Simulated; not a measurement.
## ZrB2 (P6/mmm): optical mode 4 E2g against strain, fitted and tested on a withheld row

System: ZrB2 (P6/mmm), 2 B and 1 Zr in the cell. From the study “ZrB2 (P6/mmm): modes against biaxial strain in the (0001) plane, that of a and b”.

Method: DFT PBEsol, scalar-relativistic, plane waves, PAW; PAW set soft_1. Settings shared by all rows: cutoff 420 eV, 15×15×12 k-mesh. These are harmonic frequencies at zero temperature: anharmonic shifts, linewidths and thermal expansion are left out. The PAW files were made for PBE; the program adapts parts of them to the functional of the run, but their partial waves stay those of PBE, an approximation that was not tested in this session. Only the zone centre was solved, so an instability at another wavevector cannot show here.

Optical modes are counted from below at rest and tracked from member to member by their patterns, and modes that stay within 0.3 cm⁻¹ of each other stand once; labels, where given, are those at rest; the edges not held and the atoms are relaxed in each cell; all runs use 15×15×12 k points and Methfessel-Paxton smearing of 0.2 eV.

Results; the value marked ? is withheld:

```csv
strain (%),optical mode 4 E2g (cm⁻¹)
-4,929.9
-3,894.2
-2,858.1
-1,822.5
0,787.5
1,?
2,708.5
3,669.3
4,629.5
```

**Question.** Choose a law, fit it, and give the withheld optical mode 4 E2g (strain = 1 %).

**Law.** A mode that keeps its pattern shifts smoothly with strain, linearly at first; a cubic holds the slope and its change. In symbols, ω = c0 + c1 x + c2 x² + c3 x³, x in %, with optical mode 4 E2g in cm⁻¹.

**Fit.** Least squares on 8 rows gives c0 = 785.748, c1 = -37.342, c2 = -0.40412 and c3 = -0.013382.

```csv
strain (%),computed,fit,computed − fit
-4,929.9,929.51,0.39
-3,894.2,894.50,-0.30
-2,858.1,858.92,-0.82
-1,822.5,822.70,-0.20
0,787.5,785.75,1.75
2,708.5,709.34,-0.84
3,669.3,669.72,-0.42
4,629.5,629.06,0.44
```

At zero strain the mode shifts by -37.3 cm⁻¹, or -4.75 %, for each percent of strain.

**Prediction.** At strain = 1 % the law predicts 747.99 cm⁻¹. The computed value is 750.6 cm⁻¹, 2.61 above the prediction (0.3 % of it). The row lies between fitted rows, so this is an interpolation. The miss is 3.3 times the rms residual of the fit, 0.80.

Measured cost of this study's runs, whether or not they are used above (PBEsol, ZrB2, 3 atoms, k-mesh 15×15×12, cutoff 420 eV), all on 4 threads of AMD EPYC 9R14 (Zen 4), shared host:

| run | runs | wall time |
| --- | --- | --- |
| cell relaxation | 10 | 2.2 to 5 s each |
| DFPT phonons | 9 | 11 to 13 s each |

[Logs are printed without paths, hosts, clocks, repeated set-up lines and the standing remarks that a program may print on its own settings, such as how far it seeks lower states.]

[Hosts, paths, dates, database ids (printed as entryN), source tags and the programs' standing remarks are cut or masked in the printed files.]
